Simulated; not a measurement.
## LaTe (Fm-3m): relaxation for a chemical potential

Aim: the relaxed structure and energy per atom of LaTe (Fm-3m), a reference for formation energies.

Main program and level: unnamed code; plane-wave PAW DFT, r2SCAN; relaxation of a reference phase for chemical potentials; PAW set soft_1.

## 1. The starting structure

It takes space group Fm-3m (No. 225, cubic). The conventional cell has a = 6.494 Å, b = 6.494 Å, c = 6.494 Å, α = 90.00°, β = 90.00°, γ = 90.00°. La has 6 Te at 3.25 Å nearest. Nearest to Te lie 6 La at 3.25 Å. Farther neighbours and most contacts between anions are not listed.

## 2. Reference phase

Cell and atoms are relaxed together, until forces and stress fall under their thresholds.

File r2scan/input.yaml:

```yaml
crystal:
  lattice:
    - [0.0, 3.2471307, 3.2471307]
    - [3.2471307, 0.0, 3.2471307]
    - [3.2471307, 3.2471307, 0.0]
  atoms:
    - { symbol: La, position: [0.0, 0.0, 0.0] }
    - { symbol: Te, position: [0.5, 0.5, 0.5] }
basis:
  ecutwfc: 500
  xc_grid: 2
hamiltonian:
  xc: r2scan
  pseudopotentials: { kind: paw, paw: { folder: soft_1 } }
kpoints:
  mp_grid: { grid: [10, 10, 10] }
scf:
  occupations: { method: fermi_dirac, width: 0.05 }
  max_iter: 150
output:
  forces: true
  stress: true
relax:
  f_tol: 0.01
  max_steps: 60
  cell: {}
checkpoint:
  write: "../r2scan.run"
  compress: false
  write_wavefunctions: false
  write_every: 100000
```

Launch:

```console
$ dft run input.yaml --threads 4 --pin off --max-ram 6594MiB --backend cpu --events-out ev --progress --plain --runs-dir out
```

Numbers of over 12 decimals in the logs are rounded to 6 here.

The log of the run:

```text
[... repeated set-up lines and file paths are left out, and long positions are rounded to six places ...]
Engine: dft, aarch64-unknown-linux-gnu
Pseudopotentials: kind: paw
Pseudopotential: La, paw, valence charge 11, recommended cutoff 500 eV (meta_gga), soft_1/La.paw
Pseudopotential: Te, paw, valence charge 16, recommended cutoff 500 eV (meta_gga), soft_1/Te.paw
Functional definition: r2SCAN
  parameter k0 = 0.174
  parameter k1 = 0.065
  parameter a1 = 4.9479
  exchange = r2scan_x(k0 = k0, k1 = k1, a1 = a1)
  correlation = r2scan_c
Crystal: 2 atoms, lattice volume = 68.475 Å³
Basis set: ecut = 500 eV, 1807 PW (Γ), exchange–correlation on 72×72×72 points (8 copies of the dense FFT grid, shifted against one another)
Bands: 18, of which v1, the nominal top of the filled ones, is band 14 counted from 1 (13 counted from 0)
Symmetry: 48 space group operations
Space group: Fm-3m (ITA 225), of the structure as read, at distance tolerance 4.1e-5 Å
k-points: 47 of 1000
Non-local potential: La, projectors of the file, l = 0: 3, l = 1: 2, l = 2: 2, l = 3: 3
Non-local potential: Te, projectors of the file, l = 0: 2, l = 1: 2, l = 2: 2, l = 3: 1
PAW form: soft (Blöchl's): semilocal exchange-correlation on the pseudo side does not see the compensation charge
PAW frozen core: La, regenerated for the run's functional (the file was generated under x = pbe(κ = 0.804, μ = 0.219515), c = pbe(β = 0.066725))
PAW frozen core: Te, regenerated for the run's functional (the file was generated under x = pbe(κ = 0.804, μ = 0.219515), c = pbe(β = 0.066725))
PAW one-centre angular grid: La, 974 points (default); XC on 160 Gauss nodes
PAW one-centre angular grid: Te, 590 points (default); XC on 160 Gauss nodes
Initial density: superposition of atomic densities (chi_scale 0.1, normalization cell, long waves kept (reshape's long-wave potential 0.00 eV rms))
Initial wavefunctions: pseudopotential atomic-orbital guess
Functional: x = r2scan, c = r2scan; τ floored in thin density (d = 2e-4 eV/Å³)
SCF iter   1: F=—  HF=-13263.679242 eV  |F-HF|=—  |Δ(HF+E_count)|=         —  Δρ=3.06e-2  dr2=1.37e0  dr2_τ=1.22e-2  ethr=3.10e-3  ⟨swp⟩=5.9  Hψ=3846  notcnv=0
preconditioner: auto → Kerker (q_TF=auto, 2.336 Å⁻¹)  [metal: Δε(μ)=0.028 eV  Ē_g=5.651 eV  σ=0.050 eV  W_gap=0.14  n_scr=14 (ndim 8)  ℏωp=13.5 eV  f_vac=0.000  D(μ)=1.92/eV (n_scr^D=14)]
SCF iter   2: F=—  HF=-13263.454692 eV  |F-HF|=—  |Δ(HF+E_count)|=   2.25e-1  Δρ=1.64e-2  dr2=2.68e-1  dr2_τ=2.72e-3  ethr=3.10e-3  ⟨swp⟩=4.0  Hψ=2194  notcnv=0
SCF iter   3: F=—  HF=-13263.443785 eV  |F-HF|=—  |Δ(HF+E_count)|=   1.09e-2  Δρ=4.86e-3  dr2=1.85e-2  dr2_τ=9.51e-4  ethr=9.94e-4  ⟨swp⟩=2.7  Hψ=1278  notcnv=0
SCF iter   4: F=—  HF=-13263.448334 eV  |F-HF|=—  |Δ(HF+E_count)|=   4.55e-3  Δρ=1.29e-3  dr2=1.95e-3  dr2_τ=1.66e-5  ethr=6.86e-5  ⟨swp⟩=2.6  Hψ=1509  notcnv=0
SCF iter   5: F=—  HF=-13263.449315 eV  |F-HF|=—  |Δ(HF+E_count)|=   9.81e-4  Δρ=5.62e-4  dr2=4.50e-4  dr2_τ=6.77e-6  ethr=7.21e-6  ⟨swp⟩=3.0  Hψ=1507  notcnv=0
SCF iter   6: F=—  HF=-13263.449438 eV  |F-HF|=—  |Δ(HF+E_count)|=   1.23e-4  Δρ=1.80e-4  dr2=1.96e-5  dr2_τ=2.55e-7  ethr=1.67e-6  ⟨swp⟩=2.8  Hψ=1491  notcnv=0
SCF iter   7: F=—  HF=-13263.449473 eV  |F-HF|=—  |Δ(HF+E_count)|=   3.55e-5  Δρ=4.32e-5  dr2=1.46e-6  dr2_τ=3.71e-8  ethr=7.25e-8  ⟨swp⟩=2.1  Hψ=1275  notcnv=0
SCF iter   8: F=—  HF=-13263.449476 eV  |F-HF|=—  |Δ(HF+E_count)|=   2.72e-6  Δρ=1.44e-5  dr2=1.73e-7  dr2_τ=4.33e-9  ethr=5.41e-9  ⟨swp⟩=2.9  Hψ=1658  notcnv=0
SCF iter   9: F=-13263.449476 eV  HF=-13263.449476 eV  |F-HF|=5.48e-9  |Δ(HF+E_count)|=   1.37e-7  Δρ=2.07e-6  dr2=2.19e-9  dr2_τ=5.51e-11  ethr=3.70e-10  ⟨swp⟩=5.0  Hψ=2933  notcnv=0
SCF 1 converged in 9 iterations: F = -13263.449476 eV  dr2 = 2.19e-9
  greatest PAW one-centre occupation: 0.997 electrons in one spin orbital (limit 2), on the Te atom at site 1 (counted from 0), in its partial waves of l = 2
relax step   1: F+E_penalty+E_count = -13263.44947621 eV  Δ(F+E_penalty+E_count) = +0.000e0 eV  max|allowed force component| = 1.782e-29 eV/Å  Δτ_max = 0.0000 Å  P = +0.037 GPa  Ω = 68.475 Å³  (9 SCF iters, dr2 threshold 1.00e-7 eV, accepted)
Initial density: handed on by an earlier stage of this run
Initial wavefunctions: pseudopotential atomic-orbital guess (no wavefunctions were taken with the density)
iter 1 solved again at ethr=5.92e-7 eV; its pass at ethr=3.10e-3 eV (dr2=1.60e-4 eV) is discarded
SCF iter   1: F=—  HF=-13263.449475 eV  |F-HF|=—  |Δ(HF+E_count)|=         —  Δρ=2.57e-6  dr2=2.67e-9  dr2_τ=2.12e-10  ethr=5.92e-7  ⟨swp⟩=3.0  Hψ=6694  notcnv=0
eigensolver tolerance schedule: the retry pair's looser diagonalisation over-reported the residual by 59989.90 of it (diagonalisation noise at an unbounded share of the residual, at the tolerance the schedule requests for it); [...]
SCF iter   2: F=—  HF=-13263.449476 eV  |F-HF|=—  |Δ(HF+E_count)|=   7.75e-7  Δρ=1.76e-6  dr2=1.66e-9  dr2_τ=1.55e-10  ethr=9.88e-12  ⟨swp⟩=4.0  Hψ=2638  notcnv=0
SCF iter   3: F=—  HF=-13263.449476 eV  |F-HF|=—  |Δ(HF+E_count)|=  9.42e-10  Δρ=1.24e-6  dr2=8.38e-10  dr2_τ=1.60e-11  ethr=6.14e-12  ⟨swp⟩=2.7  Hψ=1495  notcnv=0
SCF iter   4: F=—  HF=-13263.449476 eV  |F-HF|=—  |Δ(HF+E_count)|=   2.09e-9  Δρ=4.47e-7  dr2=1.13e-10  dr2_τ=1.26e-11  ethr=3.10e-12  ⟨swp⟩=2.0  Hψ=1506  notcnv=0
SCF iter   5: F=-13263.449476 eV  HF=-13263.449476 eV  |F-HF|=2.00e-11  |Δ(HF+E_count)|=  3.64e-12  Δρ=1.94e-7  dr2=1.76e-11  dr2_τ=7.65e-13  ethr=1.00e-12  ⟨swp⟩=5.0  Hψ=4387  notcnv=0
SCF 2 converged in 5 iterations: F = -13263.449476 eV  dr2 = 1.76e-11
relax step   2: F+E_penalty+E_count = -13263.44947621 eV  Δ(F+E_penalty+E_count) = -1.479e-9 eV  max|allowed force component| = 2.038e-29 eV/Å  Δτ_max = 0.0000 Å  P = +0.037 GPa  Ω = 68.475 Å³  stress off target by 3.68e-2 GPa  SCF on the basis re-selected at this cell (its energy is not comparable with the rows above)  (5 SCF iters)
basis re-selected at this cell: Δ(F+E_penalty+E_count) = -1.479e-9 eV, ΔP = -0.000 GPa vs the last step (what re-selecting the basis moved, of the pressure what is left beyond the Pulay correction that the steps carried, after the strain that the cell walked [...]
SCF converged after 5 iterations
Free energy (F): -13263.449476 eV
Harris-Foulkes:  -13263.449476 eV  (|F-HF|=2.00e-11)
Internal energy: -13263.436612 eV  (E = F + TS)
E sigma→0 (E₀):  -13263.443044 eV
Entropy (-TS):   -0.012865 eV (-6.432 meV/atom)
Fermi energy:    11.392486 eV
--- Per-component energies (eV) ---
  E_band       = -306.750740
  E_kinetic    = 357.524299
  E_local      = -2016.336805  (includes V_loc(G=0)·N_el)
  E_nonlocal   = 154.564295
  E_hartree    = 968.089364
  E_xc         = -247.740463
  E_vxc        = -264.771005  (∫ρ·V_xc dr)
  E_paw        = -10138.347118  (= ΣΔE_a)
  E_vpaw       = -487.951508  (= ΣTr[D̂ρ^β])
  E_aug_tail   = 0.000017  (compensation charges beyond the density's cutoff)
  E_vtau       = 14.041105  (kinetic-family band-sum trace: ∫τ·v_τ [+ j·A + Jᵃ·Aᵃ] dr)
  E_ewald      = -2341.543297
  E_core_change = 0.353097  (= ΣΔE_core)
  E_smearing   = -0.012865  (= −TS)
  E_closure    = 0.000000  (closes the sum)
  Σ components = -13263.449476   (vs F -13263.449476, Δ=0.00e0)
--- Forces (eV/Å), atoms counted from 1 ---
  atom   1  La    -0.00000000     0.00000000    -0.00000000
  atom   2  Te     0.00000000     0.00000000     0.00000000
  max |Σ_I F_I| component: 3.71e-29 eV/Å
--- Stress (GPa, compression-positive) ---
        0.036793      -0.000000       0.000000
        0.000000       0.036793      -0.000000
       -0.000000      -0.000000       0.036793
  P = ⅓ Tr σ = 0.0368 GPa (0.368 kbar)
--- Relaxed structure (1 steps of the walk, 1 accepted, 1 SCFs on fresh bases) ---
  F+E_penalty+E_count = -13263.44947621 eV   max|allowed force component| = 2.038e-29 eV/Å   (the final SCF, on the basis selected at the relaxed cell)
  cell:  # Å, volume = 68.4746 Å³
    - [0.0, 3.2471307, 3.2471307]
    - [3.2471307, 0.0, 3.2471307]
    - [3.2471307, 3.2471307, 0.0]
  atoms:
    - { symbol: La, position: [0.0, 0.0, 0.0] }
    - { symbol: Te, position: [0.5, 0.5, 0.5] }
```

Wall time 4.1 s (4 threads of Arm Neoverse V2, shared host); peak memory 0.52 GiB; 15 s of CPU time.

Little changed from the start: no atom moved by 0.005 Å and no cell edge by 0.1 %.

Numbers from this step:

```
energy per atom on the program's zero : -6631.7215 eV
```

## 3. Results

* formation energy from La (dhcp) and Te (trigonal tellurium): -1.834 eV/atom
* volume per atom, start and end: 34.24 and 34.24 Å³
* cell vectors at the end, lengths: 4.592, 4.592, 4.592 Å

**Reading.** The energy per atom is on the program's own zero and has a meaning only in differences between runs alike.

[Logs are printed without paths, hosts, clocks, repeated set-up lines and the standing remarks that a program may print on its own settings, such as how far it seeks lower states.]

[Elemental Th, Pa, Ac and Ra were run at their measured lattice, without relaxation.]

[Hosts, paths, dates, database ids (printed as entryN), source tags and the programs' standing remarks are cut or masked in the printed files.]
